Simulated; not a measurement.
# The (110) face of MoSi2 (12-atom slab): surface electronic structure, part 3 of 3

How far below the vacuum do the levels of the (110) face of MoSi2 (12-atom slab) lie, and where along the normal do they sit?

DFT, PBE, plane-wave PAW, default files, scalar-relativistic.

So far, work function, upper face (eV): step 3 (relaxing the atoms) 4.20.

## Step 4: Bands by layer (continued)

Shapes are the site's partial DOS without matrix elements, which overweights lines from ligand s bands. Emission peaks, by row:

```tsv
line	energy (eV)	height (%)
Mo L-beta2	-1.9	100
Si K-beta	-8.05	24.6
Si K-beta	-4.4	63.67
Si K-beta	-1.95	100
Si K-beta, E along x	-7.95	32.58
Si K-beta, E along x	-4.9	66.04
Si K-beta, E along x	-1.95	93.69
Si K-beta, E along y	-5	64.63
Si K-beta, E along y	-1.95	96.26
Si K-beta, E along z	-1.9	110.3
Si L2,3	-8.7	100
Si L2,3	-4.05	29.54
Si L2,3	-3.2	33.52
Si L2,3	-1.9	28.7
```

The spectra weight each projected shell by its atomic cross section (Dirac–Hartree–Slater) and angular factor, for unpolarised light with the analyser at 90° from the beam. Broadening, on top of any smearing of the DOS itself: a Gaussian of 0.6 eV and a Lorentzian of 0.05 eV plus 0.05 times the binding energy (full widths), Fermi edge at 77 K. Each atom is damped by exp[−depth/(λ cos θ)], θ = 45° from the normal, λ from the universal curve. Curves are cut 10 eV under the photon energy, above any shell that the free atom's threshold puts out of reach, or at the lower edge of the window: 11.2 eV at 21.2 eV, 14.7 eV at 40.8 eV, 14.7 eV at 1486.7 eV, 14.7 eV at 2150 eV and 14.7 eV at 5414.7 eV. A star in tables and legends marks shells that hold the states left over by the projection (1.6 % of the filled ones), a stand-in for orbitals that the files don't project on. Dipole terms alone, which is rough above 3 keV; no background, satellites or final-state effects.

How the area divides among the shells (%):

```tsv
shell	21.2 eV	40.8 eV	1486.7 eV	2150 eV	5414.7 eV
Mo 5s	0.0	0.1	1.7	2.5	7.1
Mo 4d	95.7	87.2	70.0	65.0	44.6
Si 3s	1.3	5.6	21.5	26.5	43.9
Si 3p	2.8	7.0	6.4	5.5	3.5
```

Cross sections used, in Mb an electron:

```tsv
shell	21.2 eV	40.8 eV	1486.7 eV	2150 eV	5414.7 eV
Mo 5s	0.022	0.027	2.2e-4	1.1e-4	1.8e-5
Mo 4d	5.0	1.6	8.4e-4	2.7e-4	1.1e-5
Si 3s	0.13	0.19	5.3e-4	2.3e-4	2.1e-5
Si 3p	0.15	0.14	8.8e-5	2.7e-5	1.1e-6
```

Regions along c: top from 13.1 to 18.8 Å, middle from 9.7 to 13.1 Å.

States with weight above 0.08 nearest the zero at (½,0) of the zone, within the window kept, -8.0 to 2.9 eV (levels that the program groups as degenerate share a row):

```tsv
E (eV)	weight, total	weight, top	weight, middle
-1.26	1.00	0.33	0.33
-1.09	1.00	0.39	0.23
-0.56	1.00	0.38	0.24
-0.54	1.00	0.43	0.13
-0.49	1.00	0.21	0.57
-0.24	1.00	0.20	0.59
-0.18	1.00	0.30	0.39
0.26	1.00	0.20	0.60
0.80	1.00	0.32	0.37
1.22	1.00	0.28	0.44
```

States with weight above 0.08 nearest the zero at Γ of the zone, within the window kept, -8.0 to 2.9 eV (levels that the program groups as degenerate share a row):

```tsv
E (eV)	weight, total	weight, top	weight, middle
-1.78	1.00	0.30	0.40
-1.44	1.00	0.23	0.54
-0.85	1.00	0.40	0.20
0.23	1.00	0.36	0.28
0.38	1.00	0.47	0.06
0.42	1.00	0.30	0.40
0.49	1.00	0.45	0.09
0.52	1.00	0.46	0.07
0.70	1.00	0.37	0.26
0.75	1.00	0.48	0.05
```

States with weight above 0.08 nearest the zero at (0,½) of the zone, within the window kept, -8.0 to 2.9 eV (levels that the program groups as degenerate share a row):

```tsv
E (eV)	weight, total	weight, top	weight, middle
-2.89	2.00	0.58	0.84
-2.23	2.00	0.21	1.56
-1.89	2.00	0.60	0.79
-1.69	2.00	0.91	0.17
-1.44	2.00	0.73	0.53
-0.47	2.00	0.54	0.92
0.84	2.00	0.84	0.32
1.92	2.00	0.55	0.89
2.42	2.00	0.58	0.84
2.55	2.00	0.55	0.89
```

States with weight above 0.08 nearest the zero at (½,½) of the zone, within the window kept, -8.0 to 2.9 eV (levels that the program groups as degenerate share a row):

```tsv
E (eV)	weight, total	weight, top	weight, middle
-2.89	2.00	0.58	0.84
-2.23	2.00	0.21	1.56
-1.89	2.00	0.60	0.79
-1.69	2.00	0.91	0.17
-1.44	2.00	0.73	0.53
-0.47	2.00	0.54	0.92
0.84	2.00	0.84	0.32
1.92	2.00	0.55	0.89
2.42	2.00	0.58	0.84
2.55	2.00	0.55	0.89
```

The largest force component on a free atom is 0.031 eV/Å, a little over the usual target of 0.03 eV/Å. At the Fermi level the DOS is 5.22 states/eV a cell, and on the broadened curves Mo 4d holds 60 % of the total there.

## Step 5: Core levels by total-energy differences

XPS shifts tell sites apart. Each chosen atom gets a core hole in a self-consistent pass of its own.

File input.yaml:

```yaml
crystal:
  lattice:
    - [4.5352872291, 0.0, 0.0]
    - [-2.2578503814, 3.9220035256, 0.0]
    - [0.0, 0.0, 22.7882250994]
  atoms:
    - { symbol: Mo_h, position: [1.0, 1.0, 0.6450099878] }
    - { symbol: Si_h, position: [0.3255074319, 0.6627537159, 0.649564051] }
    - { symbol: Si, position: [0.6744925681, 0.3372462841, 0.649564051] }
    - { symbol: Mo_h, position: [1.0, 0.5, 0.549647168] }
    - { symbol: Si, position: [0.334, 0.167, 0.549647168] }
    - { symbol: Si_h, position: [0.666, 0.833, 0.549647168] }
    - { symbol: Mo_h, position: [1.0, 1.0, 0.450352832] }
    - { symbol: Si, position: [0.334, 0.667, 0.450352832] }
    - { symbol: Si_h, position: [0.666, 0.333, 0.450352832] }
    - { symbol: Mo, position: [1.0, 0.5, 0.3549900122] }
    - { symbol: Si, position: [0.3255074319, 0.1627537159, 0.350435949] }
    - { symbol: Si, position: [0.6744925681, 0.8372462841, 0.350435949] }
kpoints:
  mp_grid: { grid: [10, 10, 1] }
scf:
  occupations: { method: fermi_dirac, width: 0.05 }
  n_extra_bands: 11
hamiltonian:
  xc: pbe
  pseudopotentials: { kind: paw }
output:
  forces: true
  write_potential: true
  volumetric_format: []
  core_levels:
    shells: { Si_h: "2p", Mo_h: "3d" }
    counted_from: fermi_level
    add_spin: always
```

Run with:

```console
> dft run input.yaml --threads 4 --pin off --max-ram 14336MiB --backend cpu --events-out ev --progress --plain --runs-dir out
```

Numbers of over 12 decimals in the logs are rounded to 6 here.

The log of the run:

```text
[...]
Crystal: 12 atoms, lattice volume = 405.344 Å³
Basis set: ecut = 420 eV, 7927 PW (Γ), exchange–correlation on 64×64×320 points (8 copies of the dense FFT grid, shifted against one another)
Bands: 55, of which v1, the nominal top of the filled ones, is band 44 counted from 1 (43 counted from 0)
Symmetry: 2 space group operations
[...]
k-points: 31 of 100 (time reversal used)
[...]
SCF iter   1: F=—  HF=-24911.835823 eV  |F-HF|=—  |Δ(HF+E_count)|=         —  Δρ=6.38e-3  dr2=1.40e0  ethr=1.77e-3  ⟨swp⟩=11.0  Hψ=9933  notcnv=0  defer=17
[...]
SCF iter  10: F=-24911.706059 eV  HF=-24911.706059 eV  |F-HF|=3.80e-9  |Δ(HF+E_count)|=   3.18e-8  Δρ=1.15e-6  dr2=9.24e-9  ethr=1.14e-10  ⟨swp⟩=26.0  Hψ=15855  notcnv=0
SCF 1 converged in 10 iterations: F = -24911.706059 eV  dr2 = 9.24e-9
[...]
── core hole 1/6: 3d of Mo_h 0 ──
── 3d of Mo_h 0: 226.348 eV over the cell without the hole, in 18 iterations ──
── core hole 2/6: 2p of Si_h 1 ──
── 2p of Si_h 1: 99.170 eV over the cell without the hole, in 15 iterations ──
── core hole 3/6: 3d of Mo_h 3 ──
── 3d of Mo_h 3: 226.783 eV over the cell without the hole, in 15 iterations ──
── core hole 4/6: 2p of Si_h 5 ──
── 2p of Si_h 5: 99.450 eV over the cell without the hole, in 15 iterations ──
── core hole 5/6: 3d of Mo_h 6 ──
── 3d of Mo_h 6: 226.783 eV over the cell without the hole, in 15 iterations ──
── core hole 6/6: 2p of Si_h 8 ──
── 2p of Si_h 8: 99.450 eV over the cell without the hole, in 15 iterations ──
SCF converged after 10 iterations
Free energy (F): -24911.706059 eV
[...]
Internal energy: -24911.663186 eV  (E = F + TS)
E sigma→0 (E₀):  -24911.684623 eV
Entropy (-TS):   -0.042873 eV (-3.573 meV/atom)
Fermi energy:    3.779421 eV
[...]
--- Forces (eV/Å), atoms counted from 1 ---
  atom   1  Mo_h    -0.00000015    -0.00000009     0.01228294
  atom   2  Si_h     0.03126817     0.01800071    -0.00274826
  atom   3  Si      -0.03126815    -0.01800070    -0.00274820
  atom   4  Mo_h     0.00000005     0.00000003    -0.36335791
  atom   5  Si      -0.24244190    -0.13957089     0.32914823
  atom   6  Si_h     0.24244180     0.13957084     0.32914806
  atom   7  Mo_h    -0.00000035    -0.00000020     0.36335776
  atom   8  Si      -0.24244164    -0.13957075    -0.32914815
  atom   9  Si_h     0.24244195     0.13957092    -0.32914828
  atom  10  Mo      -0.00000000    -0.00000000    -0.01228280
  atom  11  Si       0.03126831     0.01800079     0.00274836
  atom  12  Si      -0.03126821    -0.01800074     0.00274847
  max |Σ_I F_I| component: 2.06e-7 eV/Å
--- Band table (eV; the first three rows and the last of 31) ---
  k-point 0: bands = [... 40 lower, 2.9285, 4.0144, 4.1598, 4.2044, 4.2672, 4.3016, 4.4846, 4.5300, ... 7 higher]
  k-point 1: bands = [... 40 lower, 2.9762, 3.7881, 3.9430, 4.0502, 4.1123, 4.1658, 4.3115, 4.3783, ... 7 higher]
  k-point 2: bands = [... 40 lower, 2.8831, 3.1477, 3.6307, 3.7483, 3.8451, 3.9407, 4.1580, 4.4508, ... 7 higher]
  k-point 30: bands = [... 40 lower, 3.2158, 3.2404, 3.2919, 3.5420, 3.6031, 4.0369, 4.5828, 4.9959, ... 7 higher]
--- Core levels from the Fermi level (as output.core_levels.counted_from types it; a hole's nearest image at 4.5 Å) ---
  the holes have spin, as output.core_levels.add_spin types it
  atom         alike  shell      binding/eV   shift/eV difference/eV images/eV   SCF
  Mo_h 0           1     3d         226.348     +0.000       226.348         –    18
  Si_h 1           1     2p          99.170     +0.000        99.170         –    15
  Mo_h 3           1     3d         226.783     +0.435       226.783         –    15
  Si_h 5           1     2p          99.450     +0.280        99.450         –    15
  Mo_h 6           1     3d         226.783     +0.435       226.783         –    15
  Si_h 8           1     2p          99.450     +0.280        99.450         –    15
  the dataset of Mo_h with a 3d hole: scattering error 0.005 eV; free atom: scalar-relativistic, large and small components
  the two lines of Mo_h's 3d: 3d3/2 +1.908 eV and 3d5/2 -1.272 eV off its levels, 2 : 3 in strength
  the dataset of Si_h with a 2p hole: scattering error 0.000 eV (0.000 eV in the local channel); free atom: scalar-relativistic, large and small components
  the two lines of Si_h's 2p: 2p1/2 +0.408 eV and 2p3/2 -0.204 eV off its levels, 1 : 2 in strength
```

Run time: 13 min. Hardware: 4 threads of Intel Xeon at 2.50GHz (Skylake/Cascade Lake), shared host; peak memory 1.6 GiB; 50 min of CPU time.

This step gave:

| Quantity | Value |
| --- | --- |
| symmetry operations | 2 |

Each level is the free energy with the hole less that without it. The electron goes to the Fermi level, so the difference is a binding energy from E_F. The hole's nearest image is 4.5 Å away.

```tsv
atom	region	shell	level (eV)	shift (eV)	j lines (eV)	doubts
Mo1	layer 1	3d	226.35	-0.44	228.26 / 225.08	-
Si2	layer 1	2p	99.17	-0.28	99.58 / 98.97	-
Mo4	layer 2	3d	226.78	+0.00	228.69 / 225.51	-
Si6	layer 2	2p	99.45	-0.00	99.86 / 99.25	-
Mo7	layer 3	3d	226.78	+0.00	228.69 / 225.51	-
Si9	layer 3	2p	99.45	+0.00	99.86 / 99.25	-
```

Levels of p, d and f shells are means over their two j lines, weighted by degeneracy; the splitting comes from the atom's own solve. Shifts count from the last listed atom of each element.

The Mo 3d lines of the listed atoms alone (other atoms of the cell aren't counted), as Gaussians 0.5 eV wide, no depth weighting. Intensity against Mo 3d level; read off at these points:

```tsv
Mo 3d level (eV)	intensity (%)
224.20	0.00968
224.40	0.297
224.60	3.79
224.80	20.4
225.00	48.9
225.20	71.3
225.40	96.0
225.49	99.9
225.60	87.8
225.80	37.3
226.00	6.67
226.20	0.492
226.40	0.0147
226.60	1.9e-4
226.80	0
227.00	0
227.20	1.3e-4
227.40	0.00922
227.60	0.265
227.80	3.11
228.00	15.3
228.20	34.3
228.40	49.0
228.60	65.1
228.67	66.6
228.80	55.8
229.00	21.8
229.20	3.57
229.40	0.244
229.60	0.00688
```

The Si 2p lines of the listed atoms alone (other atoms of the cell aren't counted), as Gaussians 0.3 eV wide, no depth weighting. Table of intensity by Si 2p level; read off at these points:

```tsv
Si 2p level (eV)	intensity (%)
98.40	0.00251
98.50	0.0598
98.60	0.769
98.70	5.36
98.80	20.4
98.90	43.7
99.00	60.4
99.10	76.3
99.20	97.7
99.24	100.0
99.30	90.3
99.40	54.9
99.50	33.6
99.60	31.4
99.70	37.1
99.80	47.8
99.84	49.7
99.90	45.8
100.00	25.7
100.10	7.89
100.20	1.31
100.30	0.117
100.40	0.00573
```

## Step 6: What came out

| Item | Value |
| --- | --- |
| work function | 4.19 eV |
| states held at the top | 0.38 eV at Γ (47 % on each face); 0.75 eV at Γ (48 % on each face) |
| Mo 4d centre of the filled part above −10 eV, from the plotted curve, layer 1 | -2.46 eV |
| Mo 4d centre of the filled part above −10 eV, from the plotted curve, layer 3 | -3.03 eV |
| Mo core shifts among the listed atoms, from the last listed one | -0.44 to +0.00 eV |
| Si core shifts among the listed atoms, from the last listed one | -0.28 to +0.00 eV |

**Reading.** The Fermi level of the (110) face of MoSi2 (12-atom slab) lies 4.19 eV below the vacuum. 2 levels of weight over 0.3 between −3.0 and 2.9 eV at the labelled points keep to the outer layers (over 36 % in the top region, under 6 % in the middle), as surface states do (in so thin a slab a quantum-well level with a node in the middle can look the same); of these the nearest to the zero is at 0.38 eV (Γ), an empty state that only inverse or two-photon photoemission would see. Core shifts: Mo -0.44 to +0.00 eV; Si -0.28 to +0.00 eV. Among the sites run, the most bound Mo 3d level is that of Mo4 (layer 2), tied with Mo7, bonded to 10 Si; the least bound, 0.44 eV shallower, that of Mo1 (layer 1), bonded to 8 Si. Among the sites run, the most bound Si 2p level is that of Si9 (layer 3), tied with Si6, bonded to 5 Mo and 5 Si; the least bound, 0.28 eV shallower, that of Si2 (layer 1), bonded to 4 Mo and 4 Si. At 21.2 eV the valence spectrum has its highest listed peaks within 10.8 eV at 0.6 eV (Mo 4d) and 1.9 eV (Mo 4d). At 1486.7 eV the valence spectrum has its highest listed peaks within 13 eV at 0.6 eV (Mo 4d), 1.9 eV (Mo 4d) and 8.6 eV (Si 3s). The shell named is the one with most of the intensity, cross sections included, not always the one with most states there. In the main run, from 1486.7 eV towards hard X-rays the Si 3s share grows by 22 points, as its cross section falls more slowly with photon energy than those of the shells it gains on. The slab's own atoms span 6.8 Å, so bulk bands appear as a few quantum-well levels, and states of the two faces can mix.

[Logs are printed without paths, hosts, clocks, repeated set-up lines and the standing remarks that a program may print on its own settings, such as how far it seeks lower states.]

[Hosts, paths, dates, database ids (printed as entryN), source tags and the programs' standing remarks are cut or masked in the printed files.]

[Maps of the electrostatic potential energy from the program leave out the sawtooth potential of an applied field or a dipole correction, so their vacuum need not be flat; work functions include it.]
